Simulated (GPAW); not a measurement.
# A GW run on SrMg2Sb2 (P-3m1) in GPAW, with inputs changed

What do changed inputs do to GW on SrMg2Sb2 (P-3m1)?

Calculated with GPAW 26.7.0; LDA and many-body steps on it, plane waves.

### 1. Starting point

The structure is trigonal, space group P-3m1 (No. 164). The conventional cell has a = 4.700 Å, b = 4.700 Å, c = 7.830 Å, α = 90.00°, β = 90.00°, γ = 120.00°. Sr has 6 Sb at 3.38 Å nearest. Nearest to Mg lie 4 Sb at 2.86 to 2.91 Å. Nearest to Sb lie 4 Mg at 2.86 to 2.91 Å and 3 Sr at 3.38 Å. Farther neighbours are not listed.

Structure file:

```xyz
5
Lattice="4.7000 0.0000 0.0000 -2.3500 4.0703 0.0000 0.0000 0.0000 7.8300" Properties=species:S:1:pos:R:3 pbc="T T T"
Sr    0.0000    0.0000    0.0000
Mg    0.0000    2.7135    4.9219
Mg    2.3500    1.3568    2.9081
Sb    0.0000    2.7135    2.0131
Sb    2.3500    1.3568    5.8169
```

The cell and positions come from the Crystallography Open Database and are kept as given unless a step says otherwise. Spin-orbit coupling is left out unless a step names it.

### 2. Base

This step: GPAW 26.7.0; G0W0 on LDA, plane waves, PAW.

Now the one-shot GW correction: screening in the RPA, then the self-energy of the levels asked for.

The input, run.py:

```python
import json
import numpy as np
from gpaw.mpi import world
from gpaw.response.g0w0 import G0W0

gw = G0W0('full.gpw',
    filename='gw',
    kpts=[0, 2],
    bands=(28, 32),
    ecut=24,
    nbands=39,
    integrate_gamma='WS',
    ppa=True)
gw.calculate()
res = {mode: {k: v for k, v in r.items() if k != 'sigma_eskwn'}
       for mode, r in gw.all_results.items()}

if world.rank == 0:
    with open('result.json', 'w') as f:
        json.dump(res, f, default=lambda x: x.tolist())
```

The run is started by

```
mpirun -n 4 gpaw python run.py
```

Numbers of over 12 decimals in the logs are rounded to 6 here.

The log of the run:

```text
Using integrator: PointIntegrator
FrequencyGridDescriptor(from 0.000+0.000j to 0.000+27.211j eV, 2 points)
Nonperiodic BCs:  [False False False]
Using integrator: PointIntegrator
FrequencyGridDescriptor(from 0.000+0.000j to 0.000+27.211j eV, 2 points)
Nonperiodic BCs:  [False False False]
  ___  _ _ _
 |   || | | |
 | | || | | |
 |__ ||_____|
 |___|

BZ k-points: Symmetries present (total): 12

  [... matrices ...]
18 k-points: 3 x 3 x 2 Monkhorst-Pack grid + [0.000000,0.000000,1/4]
6 k-points in the irreducible part of the Brillouin zone
       k-points in crystal coordinates                weights
   0:     0.00000000    0.00000000    0.00000000          1/18
   1:     0.00000000    0.00000000    0.50000000          1/18
   2:     0.33333333    0.00000000    0.00000000          6/18
   3:     0.33333333    0.00000000    0.50000000          6/18
   4:     0.33333333    0.33333333    0.00000000          2/18
   5:     0.33333333    0.33333333    0.50000000          2/18

Distributing spins, k-points and bands (1 x 2 x 4) over 4 processes
Number of blocks: 1

Quasi particle states:
k-points (IBZ indices): [0, 2]
Band range: (28, 32)
  [... matrices ...]
Computational parameters:
Plane wave cut-off: 24 eV
Number of bands: 39
Coulomb cutoff: None
Broadening: 0.1 eV

fxc modes: GW
Kernel: RPA
Using Godby-Needs plasmon-pole approximation:
  Fitting energy: i*E0, E0 = 1.000 Hartree
Summing all q:

Calculating screened Coulomb potential
No Coulomb truncation
FrequencyGridDescriptor(from 0.000+0.000j to 0.000+27.211j eV, 2 points)
Removing empty qpoint cache files...

Calculating chi0 body with:
    Ground state adapter containing:
    Number of spins: 1
    Number of kpoints: 18
    Number of irreducible kpoints: 6
    Number of completely occupied states: 30
    Number of partially occupied states: 30
    Occupied states memory: 10.546875 M / cpu

    Linear response parametrization:
    q_c: [0.0, 0.0, 0.0]
    Number of frequency points: 2
    Planewave cutoff: 24.0
    Number of bands: 39
    Number of planewaves: 37
    Broadening (eta): 1e-06
    comm.size: 4
    kncomm.size: 4
    blockcomm.size: 1

    Memory estimate of potentially large arrays:
        chi0_wGG: 0.041779 M / cpu
Integrating chi0 body.

Symmetries of q_c:
    Direct symmetries (Uq -> q): 12
    Indirect symmetries (TUq -> q): 0
In total 12 allowed symmetries.

  [... matrices ...]
6 groups of equivalent kpoints. 66.666667% reduction.

Integral kind: response function
Integrating chi0 head and wings.

Symmetries of q_c:
    Direct symmetries (Uq -> q): 12
    Indirect symmetries (TUq -> q): 0
In total 12 allowed symmetries.

  [... matrices ...]
6 groups of equivalent kpoints. 66.666667% reduction.

Integral kind: response function wings

Calculating chi0 body with:
    Ground state adapter containing:
    Number of spins: 1
    Number of kpoints: 18
    Number of irreducible kpoints: 6
    Number of completely occupied states: 30
    Number of partially occupied states: 30
    Occupied states memory: 10.546875 M / cpu

[... the further q-points ...]

Results:
f:      Occupation numbers
eps:     KS-eigenvalues [eV]
vxc:     KS vxc [eV]
exx:     Exact exchange [eV]
sigma:   Self-energies [eV]
dsigma:  Self-energy derivatives
Z:       Renormalization factors
qp:      QP-energies [eV]

k-point 0 (0): (0.000, 0.000, 0.000)                GW
band       f     eps     vxc     exx   sigma  dsigma       Z      qp
                                                                   GW
  28   1.000   4.234 -12.843 -14.151   2.498  -0.234   0.810   5.198
  29   1.000   4.234 -12.843 -14.151   2.498  -0.234   0.810   5.198
  30   0.000   5.769 -10.773  -6.592  -1.710  -0.215   0.823   7.803
  31   0.000   5.822 -11.877  -7.437  -1.745  -0.208   0.828   8.054

k-point 1 (2): (0.333, 0.000, 0.000)                GW
band       f     eps     vxc     exx   sigma  dsigma       Z      qp
                                                                   GW
  28   1.000   3.240 -11.894 -13.218   2.350  -0.253   0.798   4.059
  29   1.000   3.420 -12.240 -13.706   2.462  -0.258   0.795   4.212
  30   0.000   5.459  -9.460  -5.395  -1.991  -0.229   0.814   7.146
  31   0.000   6.846 -10.739  -6.257  -1.914  -0.216   0.822   8.958
```

It took 8.6 s on 4 MPI ranks of Arm Neoverse V1, shared host; peak memory 1.5 GiB.

This step gave:

```yaml
g0w0_gap_on_the_points_computed: 1.947 eV
least_direct_g0w0_gap_on_the_computed_points: 2.604 eV
z_at_the_valence_top: 0.8101
z_at_the_conduction_bottom: 0.8136
starting_gap_on_the_mesh: 1.225 eV
k_of_the_valence_top: 0, 0, 0
k_of_the_conduction_bottom: 0.3333, 0, 0
```

The gap on the mesh goes from 1.22 eV to 1.95 eV, a correction of +0.72 eV.

### 3. Fit frequency of the plasmon pole

Changes to run.py since step 2:

```diff
@@ -9,6 +9,7 @@
     bands=(28, 32),
-    ecut=24,
-    nbands=39,
+    ecut=32,
+    nbands=61,
     integrate_gamma='WS',
-    ppa=True)
+    ppa=True,
+    E0=5.0)
 gw.calculate()
```

The run is started by

```
mpirun -n 4 gpaw python run.py
```

The log of the run:

```text
Using integrator: PointIntegrator
FrequencyGridDescriptor(from 0.000+0.000j to 0.000+5.000j eV, 2 points)
Nonperiodic BCs:  [False False False]
Using integrator: PointIntegrator
FrequencyGridDescriptor(from 0.000+0.000j to 0.000+5.000j eV, 2 points)
Nonperiodic BCs:  [False False False]
  ___  _ _ _
 |   || | | |
 | | || | | |
 |__ ||_____|
 |___|

BZ k-points: Symmetries present (total): 12

  [... matrices ...]
18 k-points: 3 x 3 x 2 Monkhorst-Pack grid + [0.000000,0.000000,1/4]
6 k-points in the irreducible part of the Brillouin zone
       k-points in crystal coordinates                weights
   0:     0.00000000    0.00000000    0.00000000          1/18
   1:     0.00000000    0.00000000    0.50000000          1/18
   2:     0.33333333    0.00000000    0.00000000          6/18
   3:     0.33333333    0.00000000    0.50000000          6/18
   4:     0.33333333    0.33333333    0.00000000          2/18
   5:     0.33333333    0.33333333    0.50000000          2/18

Distributing spins, k-points and bands (1 x 2 x 4) over 4 processes
Number of blocks: 1

Quasi particle states:
k-points (IBZ indices): [0, 2]
Band range: (28, 32)
  [... matrices ...]
Computational parameters:
Plane wave cut-off: 32 eV
Number of bands: 61
Coulomb cutoff: None
Broadening: 0.1 eV

fxc modes: GW
Kernel: RPA
Using Godby-Needs plasmon-pole approximation:
  Fitting energy: i*E0, E0 = 0.184 Hartree
Summing all q:

Calculating screened Coulomb potential
No Coulomb truncation
FrequencyGridDescriptor(from 0.000+0.000j to 0.000+5.000j eV, 2 points)
Removing empty qpoint cache files...

Calculating chi0 body with:
    Ground state adapter containing:
    Number of spins: 1
    Number of kpoints: 18
    Number of irreducible kpoints: 6
    Number of completely occupied states: 30
[...]
q_c: [0.0, 0.0, 0.0]
    Number of frequency points: 2
    Planewave cutoff: 32.0
    Number of bands: 61
    Number of planewaves: 67
    Broadening (eta): 1e-06
    comm.size: 4
    kncomm.size: 4
    blockcomm.size: 1

    Memory estimate of potentially large arrays:
        chi0_wGG: 0.136993 M / cpu
Integrating chi0 body.

Symmetries of q_c:
    Direct symmetries (Uq -> q): 12
    Indirect symmetries (TUq -> q): 0
In total 12 allowed symmetries.

  [... matrices ...]
6 groups of equivalent kpoints. 66.666667% reduction.

Integral kind: response function
Integrating chi0 head and wings.

Symmetries of q_c:
    Direct symmetries (Uq -> q): 12
    Indirect symmetries (TUq -> q): 0
In total 12 allowed symmetries.

  [... matrices ...]
6 groups of equivalent kpoints. 66.666667% reduction.

Integral kind: response function wings

Calculating chi0 body with:
    Ground state adapter containing:
    Number of spins: 1
    Number of kpoints: 18
    Number of irreducible kpoints: 6
    Number of completely occupied states: 30
    Number of partially occupied states: 30
    Occupied states memory: 10.546875 M / cpu

[... the further q-points ...]

Results:
f:      Occupation numbers
eps:     KS-eigenvalues [eV]
vxc:     KS vxc [eV]
exx:     Exact exchange [eV]
sigma:   Self-energies [eV]
dsigma:  Self-energy derivatives
Z:       Renormalization factors
qp:      QP-energies [eV]

k-point 0 (0): (0.000, 0.000, 0.000)                GW
band       f     eps     vxc     exx   sigma  dsigma       Z      qp
                                                                   GW
  28   1.000   4.234 -12.843 -14.151   2.044  -0.311   0.763   4.796
  29   1.000   4.234 -12.843 -14.151   2.043  -0.311   0.763   4.795
  30   0.000   5.769 -10.773  -6.592  -2.753  -0.308   0.764   6.861
[...]
k-point 1 (2): (0.333, 0.000, 0.000)                GW
band       f     eps     vxc     exx   sigma  dsigma       Z      qp
                                                                   GW
[...]
30   0.000   5.459  -9.460  -5.395  -2.816  -0.302   0.768   6.417
  31   0.000   6.846 -10.739  -6.257  -2.965  -0.310   0.763   8.004
```

Wall time 13 s (4 MPI ranks); peak memory 1.5 GiB.

This step gave:

```yaml
g0w0_gap_on_the_points_computed: 1.622 eV
least_direct_g0w0_gap_on_the_computed_points: 2.065 eV
z_at_the_valence_top: 0.7630
z_at_the_conduction_bottom: 0.7680
starting_gap_on_the_mesh: 1.225 eV
k_of_the_valence_top: 0, 0, 0
k_of_the_conduction_bottom: 0.3333, 0, 0
```

Against G0W0 in GPAW (3×3×2 mesh, 39 bands, screening to 24 eV, Godby-Needs plasmon pole), the gap moves by −0.325 eV.

### 4. Point outside the list

Changes to run.py since step 3:

```diff
@@ -7,3 +7,3 @@
     filename='gw',
-    kpts=[0, 2],
+    kpts=[11],
     bands=(28, 32),
@@ -12,4 +12,3 @@
     integrate_gamma='WS',
-    ppa=True,
-    E0=5.0)
+    ppa=True)
 gw.calculate()
```

The run is started by

```
mpirun -n 4 gpaw python run.py
```

The log of the run:

```text
Using integrator: PointIntegrator
FrequencyGridDescriptor(from 0.000+0.000j to 0.000+27.211j eV, 2 points)
Nonperiodic BCs:  [False False False]
Using integrator: PointIntegrator
FrequencyGridDescriptor(from 0.000+0.000j to 0.000+27.211j eV, 2 points)
Nonperiodic BCs:  [False False False]
  ___  _ _ _
 |   || | | |
 | | || | | |
 |__ ||_____|
 |___|

--- the script ended with ---
IndexError: index 11 is out of bounds for axis 0 with size 6
```

Run time: 12 s. Hardware: 4 MPI ranks; peak memory 0.59 GiB.

The run stopped with an error after 12 s.

The program's words: IndexError: index 11 is out of bounds for axis 0 with size 6

The fault put into this input: point outside the list.

### 5. Side by side

Times are wall times on 4 MPI ranks of Arm Neoverse V1, shared host, good to a factor of about two.

```tsv
run	mesh	bands	screening cutoff (eV)	DFT gap (eV)	gap on the mesh (eV)	direct (eV)	time
base	3×3×2	39	24	1.225	1.947	2.604	8.6 s
fit frequency of the plasmon pole	3×3×2	61	32	1.225	1.622	2.065	13 s
```

### 6. Outcome

```
base                              : 1.947 eV
fit frequency of the plasmon pole : 1.622 eV
known limits                      : not at the basis limit; no spin-orbit coupling; coarse k mesh
```

What this shows: Fit frequency of the plasmon pole: −0.325 eV against base (keys changed: ecut_chi, nbands and E0; the shift is their joint effect). Bands and cutoff are finite, so the gap is not at the basis limit. The miss can reach some tenths of an eV and take either sign; the mesh is an error of its own. These stock PAW sets were not made for GW. In the G0W0 runs levels were corrected at 2 k points alone, so a gap called «on the mesh» is the least over those, and an edge elsewhere would be missed. A denser mesh or path gives a starting gap of 0.94 eV: the GW mesh misses a band edge, so its gaps are not the fundamental one. The 3×3×2 mesh is coarse for this cell, which bears on the long-range parts of exchange and screening. The many-body steps are scalar-relativistic: spin-orbit coupling is not in them.

[Paths, hosts, dates, memory and timing lines, banners, echoed tables and standing remarks are left out of the program output.]

[Logs are printed without paths, hosts, clocks, repeated set-up lines and the standing remarks that a program may print on its own settings, such as how far it seeks lower states.]

[Runs of the session that timed out or met a known fault of the program may be left out.]

[Hosts, paths, dates, database ids (printed as entryN), source tags and the programs' standing remarks are cut or masked in the printed files.]
